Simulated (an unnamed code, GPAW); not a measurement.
## TiSeS (model structure): what the settings do to the optical spectrum

Settings are changed, step by step, from a base run on TiSeS (model structure). The structure is a model built here, which may or may not match a known phase. The cell is first relaxed with the unnamed code.

Calculated with GPAW 26.7.0; DFT, PBE, plane-wave PAW (GPAW data sets), scalar-relativistic, RPA, optical limit.

This is a report of a sequence of runs, with most program output left out.

## 1. Starting point

The cell holds 3 atoms: 1 Se, 1 Ti and 1 S. Cell: a = 3.551 Å, b = 3.551 Å, c = 29.611 Å, α = 90.0°, β = 90.0°, γ = 120.0°. The S of the upper face replaced by Se in a single layer of TiS2. Vacuum lies along c. The height across the vacuum is the one that the program set for its solve, not the one typed.

## 2. Relaxation

The structure was built or cut out here, so it is relaxed before any spectrum is computed.

This step: DFT, PBE, plane-wave PAW, default files, scalar-relativistic, relaxation (unnamed code).

input.yaml

```yaml
crystal:
  lattice:
    - [3.5507349665, 2.9e-09, 0.0]
    - [-1.7753674857, 3.0750266816, 0.0]
    - [0.0, 0.0, 18.80316428]
  atoms:
    - { symbol: Se, position: [0.6666666667, 0.3333333333, 0.57725939] }
    - { symbol: Ti, position: [0.0, 0.0, 0.50009571] }
    - { symbol: S, position: [0.3333333333, 0.6666666667, 0.42274061] }
  periodic: [true, true, false]
kpoints:
  mp_grid: { grid: [7, 7, 1] }
scf:
  occupations: { method: fermi_dirac, width: 0.05 }
hamiltonian:
  xc: pbe
output:
  forces: true
  stress: true
  write_density: true
  write_potential: true
  elf: true
  volumetric_format: npy
relax:
  f_tol: 0.02
  max_steps: 50
  cell: {}
```

Launch:

```console
> dft run input.yaml --threads 1 --pin off --max-ram 4096MiB --backend cpu --events-out ev --progress --plain --runs-dir out
```

The job ended after 35 s (1 thread of Arm Neoverse V1, shared host; peak memory 0.46 GiB).

With the open boundary the program solves in a cell lengthened to 29.6 Å along the normal; volumes below are of that cell.

The steps of the relaxation:

```
step  energy less that of the first step (eV)  largest force component (eV/Å)  volume (Å³)
   1                                   0.0000                          1.7816       323.31
   2                                  -0.1607                          0.3001       312.36
   3                                  -0.1638                          0.2812       308.89
   4                                  -0.1681                          0.0238       308.78
   5                                  -0.1682                          0.0046       308.59
  6*                                  -0.1680                          0.0047       308.59
```

Relaxation steps marked * repeat the geometry before them on a plane-wave basis chosen anew for their cell, so energy and pressure can jump there.

Forces are held to the 6 operations that the run works with; a distortion that breaks them can't arise in this run.

```
cell as run  before  after  change
      a (Å)   3.551  3.469  -2.3 %
      b (Å)   3.551  3.469  -2.3 %
```

The atoms that moved most (Å, along periodic axes as changes of fractional coordinates times the final cell, across vacuum about the mean position):

```
atom     dx     dy      dz  length
 Ti2  0.000  0.000  -0.097   0.097
 Se1  0.000  0.000   0.083   0.083
  S3  0.000  0.000   0.014   0.014
```

Final coordinates:

```cif
data_structure
_symmetry_space_group_name_H-M 'P 1'
_symmetry_Int_Tables_number 1
_cell_length_a 3.4690
_cell_length_b 3.4690
_cell_length_c 29.6109
_cell_angle_alpha 90.000
_cell_angle_beta 90.000
_cell_angle_gamma 120.000
_cell_volume 308.59
loop_
_atom_site_label
_atom_site_type_symbol
_atom_site_fract_x
_atom_site_fract_y
_atom_site_fract_z
_atom_site_occupancy
Se1 Se 0.66667 0.33333 0.36937 1
Ti2 Ti 0.00000 0.00000 0.31428 1
S3 S 0.33333 0.66667 0.26893 1
```

The relaxation ends with a largest force component of 0.0047 eV/Å.

## 3. Ground state

First the ground state: is it a metal or has it a gap?

This step: DFT, PBE, plane-wave PAW (GPAW data sets), scalar-relativistic, ground state (GPAW 26.7.0).

The cell differs from the one that the last finished run ended in (c 29.611 → 18.803 Å).

gs.py

```python
from ase import Atoms
from ase.dft.bandgap import bandgap
from gpaw import GPAW, PW, FermiDirac

atoms = Atoms(['Se', 'Ti', 'S'],
              cell=[[3.468972332998, 0.000000002786, 0.000000000000],
                    [-1.734486168912, 3.004218164009, 0.000000000000],
                    [0.000000000000, 0.000000000000, 18.803164280000]],
              scaled_positions=[[0.666666666667, 0.333333333333, 0.579086738700],
                                [0.000000000000, 1.000000000000, 0.492326811700],
                                [0.333333333333, 0.666666666667, 0.420913261300]],
              pbc=[True, True, False])
atoms.calc = GPAW(mode=PW(450), xc='PBE', kpts={'size': (7, 7, 1), 'gamma': True},
                  occupations=FermiDirac(0.05), maxiter=150, txt='gs.txt')
print('energy (eV)', atoms.get_potential_energy())
print('Fermi level (eV)', atoms.calc.get_fermi_level())
print('valence electrons', atoms.calc.get_number_of_electrons())
print('gap (eV)', bandgap(atoms.calc, output=None)[0])
print('direct gap (eV)', bandgap(atoms.calc, direct=True, output=None)[0])
atoms.calc.write('gs.gpw')
```

Launch:

```console
> OMP_NUM_THREADS=1 python gs.py
```

This step gave:

```
energy       : -17.86 eV
Fermi energy : -1.807 eV
electrons    : 24
```

There are states at the Fermi level within the smearing, so the occupations stay smeared and the carriers get a Drude term.

## 4. Bands for the response

At the fixed density, many empty bands are solved on the mesh of the response, since the spectrum sums over them.

This step: DFT, PBE, plane-wave PAW (GPAW data sets), scalar-relativistic, bands at fixed density (GPAW 26.7.0).

nscf.py

```python
from ase.dft.bandgap import bandgap
from gpaw import GPAW, FermiDirac

calc = GPAW('gs.gpw').fixed_density(kpts={'size': (24, 24, 1), 'gamma': True}, nbands=53, convergence={'bands': 47},
                                    occupations=FermiDirac(0.05), txt='nscf.txt')
print('gap (eV)', bandgap(calc, output=None)[0])
print('direct gap (eV)', bandgap(calc, direct=True, output=None)[0])
print('top band over the Fermi level (eV)', min(calc.get_eigenvalues(kpt=k)[46] for k in range(len(calc.get_ibz_k_points()))) - calc.get_fermi_level())
calc.write('full.gpw', mode='all')
```

Launch:

```console
> OMP_NUM_THREADS=1 python nscf.py
```

## 5. Dielectric function, RPA

Local fields let the induced charge screen the field inside the cell, which as a rule lowers ε, most along directions where the density is uneven.

This step: DFT, PBE, plane-wave PAW (GPAW data sets), scalar-relativistic, RPA, optical limit (GPAW 26.7.0).

df.py

```python
from gpaw.response.df import DielectricFunction

df = DielectricFunction('full.gpw', frequencies={'type': 'nonlinear', 'domega0': 0.03, 'omega2': 8},
                        ecut=50,
                        eta=0.1,
                        nbands=47,
                        truncation='2D',
                        rate=0.05,
                        txt='df.txt')
for direction in ['x', 'z']:
    df.get_polarizability(xc='RPA', direction=direction, filename=f'df_{direction}.csv')
```

Launch:

```console
> OMP_NUM_THREADS=1 python df.py
```

Read-outs, printed or worked out from the files:

```
strongest absorbance peak : 3.903 eV
peak absorbance           : 12.15 %
```

The absorbance of the free sheet, E ∥ x has structure finer than the step of the table below, so its rows give means over 0.5 eV, whole bins alone (the curve runs from 0.305 to 17.2 eV). Peaks (eV: height): 1.42: 11.8, 3.89: 12.1, 5.51: 9.14, 7.67: 7.35, 10.17: 10.9, 16.96: 5.21.

Table of absorbance of the free sheet, E ∥ x by photon energy; means over each step:

photon energy (eV), absorbance of the free sheet, E ∥ x (%) and a bar from the least value:
```
      1.0        6.3 ##########
      1.5        8.6 ###################
      2.0        4.2 ##
      2.5        5.1 ######
      3.0        5.7 ########
      3.5        8.0 #################
      4.0       11.2 ##############################
      4.5       11.3 ##############################
      5.0        9.5 #######################
      5.5        8.1 ##################
      6.0        5.8 ########
      6.5        4.2 ##
      7.0        3.7 
      7.5        5.9 #########
      8.0        6.1 ##########
      8.5        7.1 #############
      9.0        9.0 #####################
      9.5        8.8 ####################
     10.0        9.7 ########################
     10.5        9.4 #######################
     11.0        7.7 ################
     11.5        6.6 ############
     12.0        6.4 ###########
     12.5        6.9 #############
     13.0        6.1 #########
     13.5        6.0 #########
     14.0        6.5 ###########
     14.5        5.8 ########
     15.0        5.4 #######
     15.5        4.5 ###
     16.0        3.8 #
     16.5        4.4 ###
```

## 6. Fewer bands

The geometry of step 5 again, with the band count changed.

How many empty bands does the window need?

Changes to df.py since step 5:

```diff
@@ -5,3 +5,3 @@
                         eta=0.1,
-                        nbands=47,
+                        nbands=23,
                         truncation='2D',
@@ -9,3 +9,3 @@
                         txt='df.txt')
-for direction in ['x', 'z']:
+for direction in ['x']:
     df.get_polarizability(xc='RPA', direction=direction, filename=f'df_{direction}.csv')
```

Launch:

```console
> OMP_NUM_THREADS=1 python df.py
```

Numbers from this step:

```
strongest absorbance peak : 3.905 eV
peak absorbance           : 12.21 %
```

The runs together. Absorbance of the free sheet against photon energy; read off at these points:

```
photon energy (eV)  base run (%)  fewer bands (%)
              0.50          1.65             1.65
              1.00          5.85             5.85
              1.42          11.7             11.8
              1.50          9.17             9.29
              2.00          3.96             4.03
              2.50          5.29             5.30
              3.00          5.56             5.59
              3.50          7.74             7.81
              3.89          12.1             12.2
              4.00          11.3             11.4
              4.38          11.6             11.7
              4.50          11.2             11.4
              5.00          9.68             9.93
              5.50          9.08             9.13
              6.00          5.68                -
              6.50          4.34                -
              7.00          3.56                -
              7.50          5.76                -
              8.00          5.73                -
              8.50          6.58                -
              9.00          9.12                -
              9.22          9.46                -
              9.50          8.84                -
             10.00          9.63                -
             10.17          10.9                -
             10.50          9.20                -
             11.00          7.68                -
             11.50          6.60                -
             12.00          6.27                -
             12.50          7.26                -
             13.00          6.13                -
             13.50          6.13                -
             14.00          6.78                -
             14.50          5.68                -
             15.00          5.59                -
             15.50          4.51                -
             16.00          3.75                -
             16.50          4.37                -
             17.00          5.14                -
```

The strongest peak hardly moves (3.903 to 3.905 eV).

## 7. Carrier damping, 0.4 eV

The carriers' scattering rate is a typed number in the Drude term.

Changes to df.py since step 6:

```diff
@@ -5,5 +5,5 @@
                         eta=0.1,
-                        nbands=23,
+                        nbands=47,
                         truncation='2D',
-                        rate=0.05,
+                        rate=0.4,
                         txt='df.txt')
```

Launch:

```console
> OMP_NUM_THREADS=1 python df.py
```

Numbers from this step:

| Property | Result |
| --- | --- |
| strongest absorbance peak | 1.398 eV |
| peak absorbance | 12.24 % |

The runs together. Table of absorbance of the free sheet by photon energy; read off at these points:

```
photon energy (eV)  base run (%)  carrier damping, 0.4 eV (%)
              0.50          1.65                            -
              1.00          5.85                            -
              1.38          11.8                         12.2
              1.42          11.7                         12.1
              1.50          9.17                         9.55
              2.00          3.96                         4.23
              2.50          5.29                         5.46
              3.00          5.56                         5.67
              3.50          7.74                         7.82
              3.89          12.1                         12.2
              4.00          11.3                         11.3
              4.38          11.6                         11.6
              4.50          11.2                         11.3
              5.00          9.68                         9.72
              5.50          9.08                         9.12
              6.00          5.68                         5.71
              6.50          4.34                         4.37
              7.00          3.56                         3.58
              7.50          5.76                         5.78
              8.00          5.73                         5.75
              8.50          6.58                         6.60
              9.00          9.12                         9.13
              9.22          9.46                         9.47
              9.50          8.84                         8.85
             10.00          9.63                         9.64
             10.17          10.9                         10.9
             10.50          9.20                         9.21
             11.00          7.68                         7.69
             11.50          6.60                         6.60
             12.00          6.27                         6.28
             12.50          7.26                         7.26
             13.00          6.13                         6.13
             13.50          6.13                         6.13
             14.00          6.78                         6.79
             14.50          5.68                         5.69
             15.00          5.59                         5.59
             15.50          4.51                         4.51
             16.00          3.75                         3.76
             16.50          4.37                         4.37
             17.00          5.14                         5.14
```

The strongest peak, at 3.90 eV before, now lies at 1.40 eV (another peak of like height takes the lead).

## 8. A changed input

In this try the input is made faulty on purpose, to show what that does.

df.py

```python
from gpaw.response.df import DielectricFunction

df = DielectricFunction('full.gpw', frequencies={'type': 'nonlinear', 'domega0': 0.03, 'omega2': 8},
                        ecut=1,
                        eta=0.1,
                        nbands=47,
                        truncation='2D',
                        rate=0.05,
                        txt='df.txt')
for direction in ['x']:
    df.get_polarizability(xc='RPA', direction=direction, filename=f'df_{direction}.csv')
```

Launch:

```console
> OMP_NUM_THREADS=1 python df.py
```

The run finished. A setting was moved off its sound value on purpose, so it serves as a test and not as the result.

The fault put into the input: a local-field cutoff so low that hardly any G vector is left.

The base run's input doesn't have this fault.

The strongest peak, at 3.90 eV before, now lies at 10.2 eV (another peak of like height takes the lead).

The absorbance of the free sheet has structure finer than the step of the table below, so its rows give means over 0.5 eV, whole bins alone (the curve runs from 0.305 to 17.2 eV). Peaks (eV: height): sound run 1.42: 11.8, 3.89: 12.1, 5.51: 9.14, 7.67: 7.35, 10.17: 10.9, 16.96: 5.21; this run 1.38: 11.9, 3.89: 13.4, 5.51: 8.99, 10.17: 14.5.

The runs together. Absorbance of the free sheet against photon energy; means over each step:

```
photon energy (eV)  sound run (%)  this run (%)
               1.0           6.30          6.57
               1.5           8.59          8.55
               2.0           4.19          4.31
               2.5           5.08          5.44
               3.0           5.70          6.04
               3.5           8.00          8.37
               4.0           11.2          12.2
               4.5           11.3          11.9
               5.0           9.53          9.45
               5.5           8.13          8.02
               6.0           5.80          5.84
               6.5           4.20          4.31
               7.0           3.68          3.82
               7.5           5.93          6.18
               8.0           6.11          6.70
               8.5           7.10          8.11
               9.0           9.01          10.6
               9.5           8.85          10.8
              10.0           9.70          12.9
              10.5           9.44          12.7
              11.0           7.68          10.6
              11.5           6.63          9.83
              12.0           6.37          9.58
              12.5           6.90          9.10
              13.0           6.08          7.60
              13.5           6.03          7.93
              14.0           6.52          6.75
              14.5           5.76          5.33
              15.0           5.43          4.67
              15.5           4.49          3.95
              16.0           3.84          3.30
              16.5           4.38          3.04
```

(Part 1 of 2 ends here.)

[Machine, clock and banner lines and Python warnings are left out of the logs.]

[Logs are printed without paths, hosts, clocks, repeated set-up lines and the standing remarks that a program may print on its own settings, such as how far it seeks lower states.]

[Hosts, paths, dates, database ids (printed as entryN), source tags and the programs' standing remarks are cut or masked in the printed files.]
